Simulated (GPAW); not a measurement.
## In K ELNES/XANES of InCl (Cmcm) from DFT

What does one-electron theory with a core hole give for the In K edge of InCl (Cmcm)?

Main program and level: GPAW 26.7.0; X-ray absorption from dipole matrix elements to empty bands, plane-wave PAW LDA.

**1. The starting structure**

The structure is orthorhombic, space group Cmcm (No. 63). Conventional cell: a = 4.327 Å, b = 12.215 Å, c = 4.434 Å, α = 90.00°, β = 90.00°, γ = 90.00°. Nearest to In lie 5 Cl at 2.82 to 3.16 Å. Cl has 5 In at 2.82 to 3.16 Å nearest. Farther neighbours and most contacts between anions are not listed.

**2. The field without a hole**

The ground state comes first: it tells whether the system has a gap, which decides how the excited electron is treated.

File scf.py:

```python
import numpy as np
from ase import Atoms
from ase.parallel import parprint, paropen
from gpaw import GPAW, PW, FermiDirac, Mixer, MixerDif, setup_paths
from gpaw.test import gen
setup_paths.insert(0, '.')
gen('In', name='nch1s', xcname='LDA', corehole=(1, 0, 0), write_xml=True)
from gpaw.mpi import world
world.barrier()

atoms = Atoms('In2Cl2',
    cell=[[2.16343599, -6.10763665, 0],
     [2.16343599, 6.10763665, 0],
     [0, 0, 4.43369647]],
    scaled_positions=[[0.60969874, 0.39030126, 0.25],
     [0.39030126, 0.60969874, 0.75],
     [0.1595731, 0.8404269, 0.75],
     [0.8404269, 0.1595731, 0.25]],
    pbc=True)
atoms.calc = calc = GPAW(legacy_gpaw=True, mode=PW(430), xc='LDA', setups={0: 'nch1s'},
    kpts={'size': (6, 6, 6), 'gamma': True}, occupations=FermiDirac(0.05),
    charge=0, mixer=Mixer(0.1, 5, 50), maxiter=150,
    convergence={'density': 0.0001}, txt='scf.txt')
energy = atoms.get_potential_energy() + calc.get_reference_energy()
ef = calc.get_fermi_level()
out = dict(energy=energy, fermi=ef, forces=atoms.get_forces().tolist())
parprint(f'all-electron energy {energy:.4f} eV, Fermi level {ef:.4f} eV')
ev = np.array([[calc.get_eigenvalues(k, s) for k in range(len(calc.get_ibz_k_points()))] for s in range(calc.get_number_of_spins())])
out['homo'], out['lumo'], out['counts'] = ev[ev < ef].max(), ev[ev > ef].min(), sorted(set((ev < ef).sum((0, 2)).tolist()))
out['filled'] = (ev[:, 0] < ef).sum(1).tolist()
import json
with paropen('out.json', 'w') as f:
    json.dump(out, f)
```

Run with:

```sh
> OMP_NUM_THREADS=1 mpirun -n 4 gpaw python scf.py
```

Numbers of over 12 decimals in the logs are rounded to 6 here.

The program printed:

```text
Input parameters:
  convergence: {density: 0.0001}
  kpts: {gamma: True,
         size: (6, 6, 6)}
  maxiter: 150
  mixer: {backend: pulay,
          beta: 0.1,
          method: separate,
          nmaxold: 5,
          weight: 50}
  mode: {ecut: 430.0,
         name: pw}
  occupations: {fixmagmom: False,
                name: fermi-dirac,
                width: 0.05}
  setups: {0: nch1s}

Initialize ...

[... PAW data sets ...]

Reference energy: -344706.840110  # eV

Spin-paired calculation

[... convergence settings ...]
Symmetries present (total): 2
  [... symmetry matrices ...]

216 k-points: 6 x 6 x 6 Monkhorst-Pack grid + [1/12,1/12,1/12]
68 k-points in the irreducible part of the Brillouin zone
       k-points in crystal coordinates                weights
   0:     0.00000000    0.00000000    0.00000000          1/216
   1:     0.00000000    0.00000000    0.16666667          2/216
   2:     0.00000000    0.00000000    0.33333333          2/216
   3:     0.00000000    0.00000000    0.50000000          1/216
   4:     0.16666667   -0.16666667   -0.33333333          2/216
   5:     0.16666667   -0.16666667   -0.16666667          2/216
   6:     0.16666667   -0.16666667    0.00000000          2/216
   7:     0.16666667   -0.16666667    0.16666667          2/216
   8:     0.16666667   -0.16666667    0.33333333          2/216
   9:     0.16666667   -0.16666667    0.50000000          2/216
          ...
  67:     0.50000000    0.50000000    0.50000000          1/216

Wave functions: Plane wave expansion
  Cutoff energy: 430.000 eV
  Number of coefficients (min, max): 2350, 2428
  Pulay-stress correction: 0.000000 eV/Ang^3 (de/decut=0.000000)
  Using FFTW library
  Wavefunction extrapolation:
    Improved wavefunction reuse through dual PAW basis

Occupation numbers: Fermi-Dirac:
  width: 0.0500  # eV

Eigensolver
   Davidson(niter=2)

Densities:
  Coarse grid: 32*32*24 grid
  Fine grid: 64*64*48 grid
  Total Charge: 0.000000

Density mixing:
  Method: separate
  Backend: pulay
  Linear mixing parameter: 0.1
  old densities: 5
  Width of damping distribution: 1.1
  Damping of long wavelength oscillations: 50

[... Hamiltonian set-up ...]
Number of atoms: 4
Number of atomic orbitals: 26
Number of bands in calculation: 26
Number of valence electrons: 40
Bands to converge: occupied

... initialized

Initializing position-dependent things.

Density initialized from atomic densities
Creating initial wave functions:
  26 bands from LCAO basis set

             Cl

           In

         In

       Cl

Atomic positions and initial magnetic moments

Positions:
   0 In     2.163436   -1.340000    1.108424    ( 0.0000,  0.0000,  0.0000)
   1 In     2.163436    1.340000    3.325272    ( 0.0000,  0.0000,  0.0000)
   2 Cl     2.163436    4.158408    3.325272    ( 0.0000,  0.0000,  0.0000)
   3 Cl     2.163436   -4.158408    1.108424    ( 0.0000,  0.0000,  0.0000)

Unit cell:
           periodic     x           y           z      points  spacing
  1. axis:    yes    2.163436   -6.107637    0.000000    32     0.1275
  2. axis:    yes    2.163436    6.107637    0.000000    32     0.1275
  3. axis:    yes    0.000000    0.000000    4.433696    24     0.1847

  Lengths:   6.479482   6.479482   4.433696
  Angles:   90.000000  90.000000 140.989857

Effective grid spacing dv^(1/3) = 0.1683

iter:   1   -14.527270
iter:   2   -14.374254   -1.88  -1.38
iter:   3   -14.153551   -1.98  -1.47
iter:   4   -14.132629   -2.90  -1.74
iter:   5   -14.127851   -3.40  -2.00
iter:   6   -14.126787c  -3.90  -2.38
iter:   7   -14.126434c  -4.72  -2.82
iter:   8   -14.126584c  -4.42  -3.01
iter:   9   -14.126391c  -5.05  -3.16
iter:  10   -14.126389c  -6.06  -3.61
iter:  11   -14.126390c  -6.82  -3.67
iter:  12   -14.126388c  -6.76  -4.06c
iter:  13   -14.126389c  -6.71  -4.44c
iter:  14   -14.126388c  -7.78c -4.46c

Converged after 14 iterations.

Dipole moment: (-0.000000, -0.000000, -0.000000) |e|*Ang

Energy contributions relative to reference atoms: (reference = -344706.840110)

Kinetic:        +27.699220
Potential:      -28.948040
External:        +0.000000
XC:             -13.342830
Entropy (-ST):   -0.000001
Local:           +0.465263
SIC:             +0.000000
--------------------------
Free energy:    -14.126388
Extrapolated:   -14.126388

Showing only first 2 kpts
 Kpt  Band  Eigenvalues  Occupancy
  0    18      0.38578    2.00000
  0    19      2.16538    2.00000
  0    20      6.57034    0.00000
  0    21      7.28525    0.00000

  1    18      0.77539    2.00000
  1    19      2.21609    2.00000
  1    20      6.23024    0.00000
  1    21      6.79077    0.00000

Fermi level: 3.67942

Gap: 1.087 eV
Transition (v -> c):
  (s=0, k=40, n=19, [0.33, 0.17, 0.00]) -> (s=0, k=66, n=20, [0.50, 0.50, 0.33])
Direct/indirect transitions are different
Direct gap: 1.398 eV
Transition at: (s=0, k=40, n=19, [0.33, 0.17, 0.00])

Forces in eV/Ang:
  0 In    0.00000   -0.14955    0.00000
  1 In    0.00000    0.14955   -0.00000
  2 Cl    0.00000    0.00657    0.00000
  3 Cl    0.00000   -0.00657   -0.00000
Scalar-relativistic atomic LDA calculation for In (Indium, Z=49)
Core hole in 1s state (1s occupation: 2.0)
750 radial gridpoints.
|------------------------------------------------|
|------------------------------------------------|
[... the atom generator's iteration count ...]

Energy contributions:
-------------------------
Kinetic:    +6115.706985
XC:          -154.227029
Potential: -11835.281838
-------------------------
Total:      -5873.801881

state      eigenvalue         ekin         rmax
-----------------------------------------------
1s^2.0 : -1017.581163  1293.631098        0.019
2s^2.0 :  -152.446255   268.061049        0.109
2p^6.0 :  -137.031768   255.000706        0.087
3s^2.0 :   -28.909165    75.654698        0.316
3p^6.0 :   -23.842856    70.276235        0.309
3d^10.0:   -15.913640    63.755979        0.258
4s^2.0 :    -4.386138    20.023956        0.769
4p^6.0 :    -2.868927    16.821852        0.815
4d^10.0:    -0.688051    10.519707        0.931
5s^2.0 :    -0.311406     2.273089        2.145
5p^1.0 :    -0.099218     1.069591        2.831
-----------------------------------------------
(units: Bohr and Hartree)

Generating PAW setup
Kinetic energy of the core from tauc = 6169.397022
Cutoffs:
rc(s)=2.240
rc(p)=2.350
rc(d)=2.170
rc(vbar)=2.230
rc(comp)=2.150
rc(nct)=2.350

Kinetic energy of the core states: 6004.894149
Charge: 0.0
Core electrons: 36.0
Valence electrons: 13.0
Pseudo-core charge: 0.566428
Shape function alpha=2.163
Pseudo-electron charge 6.831912
state    eigenvalue         norm
--------------------------------
5s(2) :    -0.311406     1.087807
*s    :     0.688594
5p(1) :    -0.099218     1.008179
*p    :     0.900782
4d(10):    -0.688051     0.308169
*d    :     0.311949
--------------------------------

Diagonalizing with gridspacing h=0.050

state   all-electron     PAW
-------------------------------
5s:      -0.311406    -0.312130
5p:      -0.099218    -0.099945
4d:      -0.688051    -0.689005
*f:                    0.063553
-------------------------------
all-electron energy -344720.9665 eV, Fermi level 3.6794 eV
```

Run time: 25 s. Hardware: 4 MPI ranks of Arm Neoverse V1, shared host; peak memory 0.22 GiB; 98 s of CPU time.

The mesh shows a gap of 1.09 eV, so the hole is first treated in a charged cell, without the excited electron.

**3. Spectrum without a core hole, In atom 1**

This cheap baseline ignores the attraction of the hole: it shows the absorber's empty states as they are in the ground state. The data set with a hole of occupation 0 only carries the core orbital.

The absorber has 1 Cl at 2.82 Å and 4 Cl at 3.16 Å (distorted square pyramidal, site symmetry m2m).

File xas.py:

```python
import numpy as np
from ase import Atoms
from ase.parallel import parprint, paropen
from gpaw import GPAW, PW, FermiDirac, Mixer, MixerDif, setup_paths
from gpaw.test import gen
setup_paths.insert(0, '.')
gen('In', name='nch1s', xcname='LDA', corehole=(1, 0, 0), write_xml=True)
from gpaw.mpi import world
world.barrier()

atoms = Atoms('In2Cl2',
    cell=[[2.16343599, -6.10763665, 0],
     [2.16343599, 6.10763665, 0],
     [0, 0, 4.43369647]],
    scaled_positions=[[0.60969874, 0.39030126, 0.25],
     [0.39030126, 0.60969874, 0.75],
     [0.1595731, 0.8404269, 0.75],
     [0.8404269, 0.1595731, 0.25]],
    pbc=True)
atoms.calc = calc = GPAW(legacy_gpaw=True, mode=PW(430), xc='LDA', setups={0: 'nch1s'},
    kpts={'size': (6, 6, 6), 'gamma': True}, occupations=FermiDirac(0.02),
    charge=0, mixer=Mixer(0.1, 5, 50), maxiter=150,
    convergence={'density': 0.0001}, txt='scf.txt')
energy = atoms.get_potential_energy() + calc.get_reference_energy()
ef = calc.get_fermi_level()
out = dict(energy=energy, fermi=ef, forces=atoms.get_forces().tolist())
parprint(f'all-electron energy {energy:.4f} eV, Fermi level {ef:.4f} eV')
ev = np.array([[calc.get_eigenvalues(k, s) for k in range(len(calc.get_ibz_k_points()))] for s in range(calc.get_number_of_spins())])
out['homo'], out['lumo'], out['counts'] = ev[ev < ef].max(), ev[ev > ef].min(), sorted(set((ev < ef).sum((0, 2)).tolist()))
out['filled'] = (ev[:, 0] < ef).sum(1).tolist()

from ase.units import Ha
from gpaw.xas import dipole_matrix_elements
nb = int(calc.get_number_of_electrons() / 2) + 73
top, nb = nb, nb + 8 + nb // 12
nscf = calc.fixed_density(kpts={'size': (3, 3, 3), 'gamma': True}, nbands=nb,
    convergence={'bands': top, 'eigenstates': 1e-5}, maxiter=60, txt='nscf.txt')
cell = atoms.cell.array
ops = [cell.T @ U.T @ np.linalg.inv(cell.T) for U in nscf.wfs.kd.symmetry.op_scc]
filled = [20]  # bands filled in the ground state, by spin
E = np.arange(-25, 34, 0.1)
fwhm = np.interp(E, [4, 25], [7.91, 7.91])
Y, X, zero, highest = 0, 0, 1e9, 1e9
for spin in range(nscf.get_number_of_spins()):
    wfs = nscf.wfs
    A = dipole_matrix_elements(wfs.setups[0])
    eps = np.zeros((wfs.kd.nibzkpts, nb))
    d = np.zeros((3, A.shape[1], wfs.kd.nibzkpts, nb), complex)
    for kpt in wfs.kpt_u:
        if kpt.s == spin and 0 in kpt.P_ani:
            eps[kpt.k] = kpt.eps_n * Ha
            d[:, :, kpt.k] = (kpt.weight * wfs.nspins / 2) ** 0.5 * np.inner(A, kpt.P_ani[0])
    world.sum(eps)
    world.sum(d)
    T = np.einsum('amkn,bmkn->abkn', d, d.conj()).real
    T = sum(np.einsum('ai,ijkn,bj->abkn', R, T, R) for R in ops) / len(ops)
    empty = np.ones_like(eps, bool) & (np.arange(nb) >= filled[spin])
    zero, highest = min(zero, eps[empty].min()), min(highest, eps[:, top - 1].min())
    lines = [(eps, T, empty)] if spin == 0 else lines + [(eps, T, empty)]
for eps, T, empty in lines:
    f = np.einsum('aakn->akn', T).reshape(3, -1)
    x = eps.ravel() - zero
    w = np.interp(x, E, fwhm) / 2.35482
    g = np.exp(-0.5 * ((E[:, None] - x) / w) ** 2) / (w * (2 * np.pi) ** 0.5)
    Y = Y + (f * empty.ravel()) @ g.T
    X = X + (f * ~empty.ravel()) @ g.T
out.update(E=E.round(2).tolist(), xas=Y.tolist(), xes=X.tolist(), zero=zero, valid=highest - zero, nk=len(eps), nb=nb)
for i in range(0, len(E), 10):
    parprint(f'{E[i]:7.2f}', *(f'{v:10.3e}' for v in Y[:, i]))
import json
with paropen('out.json', 'w') as f:
    json.dump(out, f)
```

Run with:

```sh
> OMP_NUM_THREADS=1 mpirun -n 4 gpaw python xas.py
```

The program printed:

```text
Input parameters:
  convergence: {density: 0.0001}
  kpts: {gamma: True,
         size: (6, 6, 6)}
  maxiter: 150
  mixer: {backend: pulay,
          beta: 0.1,
          method: separate,
          nmaxold: 5,
          weight: 50}
  mode: {ecut: 430.0,
         name: pw}
  occupations: {fixmagmom: False,
                name: fermi-dirac,
                width: 0.02}
  setups: {0: nch1s}

Initialize ...

[...]
*d    :     0.311949
--------------------------------

Diagonalizing with gridspacing h=0.050

state   all-electron     PAW
-------------------------------
5s:      -0.311406    -0.312130
5p:      -0.099218    -0.099945
4d:      -0.688051    -0.689005
*f:                    0.063553
-------------------------------
all-electron energy -344720.9665 eV, Fermi level 3.6762 eV
[...]
32.00  1.823e-08  1.464e-08  1.719e-08
  33.00  1.794e-08  1.562e-08  1.737e-08
[key lines of the parts left out:]
Converged after 14 iterations.
Dipole moment: (-0.000000, -0.000000, -0.000000) |e|*Ang
Free energy:    -14.126388
Fermi level: 3.67618
```

Run time: 39 s. Hardware: 4 MPI ranks; peak memory 0.25 GiB.

The In K spectrum, In atom 1, no core hole (energy from the lowest empty level; intensity scaled to a mean of 1 over the first 20 eV; polarised curves are means over the symmetry-equivalent atoms):

| E (eV) | isotropic | ε ∥ x | ε ∥ y | ε ∥ z |
| --- | --- | --- | --- | --- |
| -2.0 | 0.51 | 0.56 | 0.44 | 0.53 |
| -1.5 | 0.61 | 0.66 | 0.53 | 0.63 |
| -1.0 | 0.71 | 0.77 | 0.62 | 0.73 |
| -0.5 | 0.81 | 0.89 | 0.71 | 0.84 |
| 0.0 | 0.92 | 0.99 | 0.81 | 0.94 |
| 0.5 | 1.01 | 1.09 | 0.91 | 1.04 |
| 1.0 | 1.10 | 1.18 | 1.00 | 1.13 |
| 1.5 | 1.18 | 1.25 | 1.09 | 1.20 |
| 2.0 | 1.24 | 1.30 | 1.16 | 1.27 |
| 2.5 | 1.29 | 1.33 | 1.23 | 1.31 |
| 3.0 | 1.32 | 1.34 | 1.28 | 1.33 |
| 3.5 | 1.32 | 1.33 | 1.31 | 1.34 |
| 4.0 | 1.32 | 1.30 | 1.33 | 1.33 |
| 4.5 | 1.29 | 1.25 | 1.33 | 1.30 |
| 5.0 | 1.26 | 1.20 | 1.32 | 1.26 |
| 5.5 | 1.21 | 1.14 | 1.30 | 1.21 |
| 6.0 | 1.16 | 1.08 | 1.26 | 1.15 |
| 6.5 | 1.11 | 1.02 | 1.22 | 1.09 |
| 7.0 | 1.06 | 0.97 | 1.17 | 1.03 |
| 7.5 | 1.01 | 0.93 | 1.11 | 0.98 |
| 8.0 | 0.96 | 0.90 | 1.06 | 0.93 |
| 8.5 | 0.92 | 0.87 | 1.01 | 0.89 |
| 9.0 | 0.89 | 0.86 | 0.96 | 0.85 |
| 9.5 | 0.87 | 0.86 | 0.92 | 0.83 |
| 10.0 | 0.85 | 0.86 | 0.88 | 0.81 |
| 10.5 | 0.84 | 0.86 | 0.84 | 0.81 |
| 11.0 | 0.83 | 0.88 | 0.82 | 0.81 |
| 11.5 | 0.84 | 0.89 | 0.80 | 0.82 |
| 12.0 | 0.84 | 0.90 | 0.79 | 0.83 |
| 12.5 | 0.85 | 0.91 | 0.78 | 0.84 |
| 13.0 | 0.86 | 0.93 | 0.78 | 0.86 |
| 13.5 | 0.87 | 0.93 | 0.78 | 0.88 |
| 14.0 | 0.88 | 0.94 | 0.79 | 0.90 |
| 14.5 | 0.88 | 0.94 | 0.80 | 0.91 |
| 15.0 | 0.89 | 0.94 | 0.82 | 0.92 |
| 15.5 | 0.90 | 0.94 | 0.83 | 0.93 |
| 16.0 | 0.90 | 0.93 | 0.85 | 0.93 |
| 16.5 | 0.91 | 0.92 | 0.87 | 0.93 |
| 17.0 | 0.91 | 0.91 | 0.89 | 0.92 |
| 17.5 | 0.90 | 0.89 | 0.91 | 0.92 |
| 18.0 | 0.90 | 0.87 | 0.93 | 0.91 |
| 18.5 | 0.90 | 0.86 | 0.94 | 0.89 |
| 19.0 | 0.89 | 0.84 | 0.96 | 0.88 |
| 19.5 | 0.89 | 0.83 | 0.97 | 0.87 |
| 20.0 | 0.89 | 0.82 | 0.98 | 0.86 |
| 20.5 | 0.88 | 0.81 | 0.99 | 0.86 |
| 21.0 | 0.88 | 0.80 | 0.99 | 0.86 |
| 21.5 | 0.88 | 0.80 | 0.99 | 0.85 |
| 22.0 | 0.88 | 0.80 | 0.98 | 0.86 |
| 22.5 | 0.88 | 0.81 | 0.97 | 0.86 |
| 23.0 | 0.88 | 0.82 | 0.96 | 0.87 |
| 23.5 | 0.88 | 0.83 | 0.94 | 0.87 |
| 24.0 | 0.88 | 0.84 | 0.92 | 0.88 |
| 24.5 | 0.88 | 0.86 | 0.89 | 0.89 |
| 25.0 | 0.88 | 0.87 | 0.87 | 0.90 |
| 25.5 | 0.87 | 0.88 | 0.84 | 0.90 |
| 26.0 | 0.87 | 0.90 | 0.81 | 0.90 |
| 26.5 | 0.86 | 0.91 | 0.78 | 0.90 |
| 27.0 | 0.86 | 0.92 | 0.75 | 0.90 |
| 27.5 | 0.85 | 0.93 | 0.72 | 0.90 |
| 28.0 | 0.84 | 0.93 | 0.70 | 0.89 |
| 28.5 | 0.84 | 0.94 | 0.69 | 0.89 |
| 29.0 | 0.83 | 0.94 | 0.68 | 0.88 |
| 29.5 | 0.83 | 0.94 | 0.67 | 0.88 |
| 30.0 | 0.83 | 0.94 | 0.68 | 0.87 |
| 30.5 | 0.83 | 0.93 | 0.68 | 0.87 |
| 31.0 | 0.83 | 0.93 | 0.70 | 0.86 |
| 31.5 | 0.83 | 0.92 | 0.71 | 0.86 |
| 32.0 | 0.84 | 0.92 | 0.74 | 0.86 |

Main maxima below 29 eV (height): 3.6 eV (1.33) and 16.8 eV (0.91). A K edge sees empty p states on the absorber.

The same matrix elements for filled bands give the In K emission of In atom 1 (ground-state approximation; energy from the lowest empty level, largest value 1):

| E (eV) | emission |
| --- | --- |
| -24.00 | 0.00 |
| -23.25 | 0.00 |
| -22.50 | 0.00 |
| -21.75 | 0.01 |
| -21.00 | 0.01 |
| -20.25 | 0.01 |
| -19.50 | 0.01 |
| -18.75 | 0.02 |
| -18.00 | 0.02 |
| -17.25 | 0.02 |
| -16.50 | 0.02 |
| -15.75 | 0.03 |
| -15.00 | 0.03 |
| -14.25 | 0.04 |
| -13.50 | 0.05 |
| -12.75 | 0.08 |
| -12.00 | 0.11 |
| -11.25 | 0.17 |
| -10.50 | 0.24 |
| -9.75 | 0.33 |
| -9.00 | 0.44 |
| -8.25 | 0.57 |
| -7.50 | 0.69 |
| -6.75 | 0.81 |
| -6.00 | 0.91 |
| -5.25 | 0.97 |
| -4.50 | 1.00 |
| -3.75 | 0.98 |
| -3.00 | 0.92 |
| -2.25 | 0.83 |
| -1.50 | 0.71 |
| -0.75 | 0.59 |
| 0.00 | 0.46 |
| 0.75 | 0.35 |
| 1.50 | 0.25 |
| 2.25 | 0.17 |
| 3.00 | 0.12 |

Emission maxima: -4.4 eV (1.00).

**4. Supercell without a hole, the energy reference**

The photon energy needs a difference of total energies, so the cell and mesh of the coming hole run are first run without a hole.

Edit scf.py of step 2 so:

```diff
@@ -10,13 +10,25 @@
 
-atoms = Atoms('In2Cl2',
-    cell=[[2.16343599, -6.10763665, 0],
-     [2.16343599, 6.10763665, 0],
-     [0, 0, 4.43369647]],
-    scaled_positions=[[0.60969874, 0.39030126, 0.25],
-     [0.39030126, 0.60969874, 0.75],
-     [0.1595731, 0.8404269, 0.75],
-     [0.8404269, 0.1595731, 0.25]],
+atoms = Atoms('In8Cl8',
+    cell=[[2.16343599, -6.10763665, 4.43369647],
+     [2.16343599, 6.10763665, 4.43369647],
+     [-8.65374395, 0, 0]],
+    scaled_positions=[[0.23469874, 0.01530126, 0.8125],
+     [0.73469874, 0.51530126, 0.0625],
+     [0.23469874, 0.01530126, 0.3125],
+     [0.73469874, 0.51530126, 0.5625],
+     [0.26530126, 0.48469874, 0.9375],
+     [0.76530126, 0.98469874, 0.1875],
+     [0.26530126, 0.48469874, 0.4375],
+     [0.76530126, 0.98469874, 0.6875],
+     [0.0345731, 0.7154269, 0.9375],
+     [0.5345731, 0.2154269, 0.1875],
+     [0.0345731, 0.7154269, 0.4375],
+     [0.5345731, 0.2154269, 0.6875],
+     [0.4654269, 0.7845731, 0.8125],
+     [0.9654269, 0.2845731, 0.0625],
+     [0.4654269, 0.7845731, 0.3125],
+     [0.9654269, 0.2845731, 0.5625]],
     pbc=True)
 atoms.calc = calc = GPAW(legacy_gpaw=True, mode=PW(430), xc='LDA', setups={0: 'nch1s'},
-    kpts={'size': (6, 6, 6), 'gamma': True}, occupations=FermiDirac(0.05),
+    kpts={'size': (2, 2, 2), 'gamma': True}, occupations=FermiDirac(0.02),
     charge=0, mixer=Mixer(0.1, 5, 50), maxiter=150,
```

Run with:

```sh
> OMP_NUM_THREADS=1 mpirun -n 4 gpaw python scf.py
```

The program printed:

```text
Input parameters:
  convergence: {density: 0.0001}
  kpts: {gamma: True,
         size: (2, 2, 2)}
  maxiter: 150
  mixer: {backend: pulay,
          beta: 0.1,
          method: separate,
          nmaxold: 5,
          weight: 50}
  mode: {ecut: 430.0,
         name: pw}
  occupations: {fixmagmom: False,
                name: fermi-dirac,
                width: 0.02}
  setups: {0: nch1s}

Initialize ...

[...]
*s    :     0.688594
5p(1) :    -0.099218     1.008179
*p    :     0.900782
4d(10):    -0.688051     0.308169
*d    :     0.311949
--------------------------------

Diagonalizing with gridspacing h=0.050

state   all-electron     PAW
-------------------------------
5s:      -0.311406    -0.312130
5p:      -0.099218    -0.099945
4d:      -0.688051    -0.689005
*f:                    0.063553
-------------------------------
all-electron energy -1378883.8621 eV, Fermi level 3.8538 eV
[key lines of the parts left out:]
Converged after 14 iterations.
Dipole moment: (0.000000, 0.000000, 0.000000) |e|*Ang
Free energy:    -56.501633
Fermi level: 3.85380
```

Wall time 62 s (4 MPI ranks); peak memory 0.39 GiB; 4.1 min of CPU time.

Reference energy: -1378883.862 eV with the cores included.

(Part 1 of 3 ends here.)

[Banner, clock and machine lines of the logs are left out without a mark of their own.]

[Logs are printed without paths, hosts, clocks, repeated set-up lines and the standing remarks that a program may print on its own settings, such as how far it seeks lower states.]

[Hosts, paths, dates, database ids (printed as entryN), source tags and the programs' standing remarks are cut or masked in the printed files.]

[Lists of maxima count a maximum above −3 eV only where it reaches 4 % of the highest in the window and stands out from its surroundings by 2 % of it (1.5 % where it reaches 55 %); shoulders and weaker maxima are passed over, and of the rest the first, up to two pre-edge ones and the few strongest are named.]
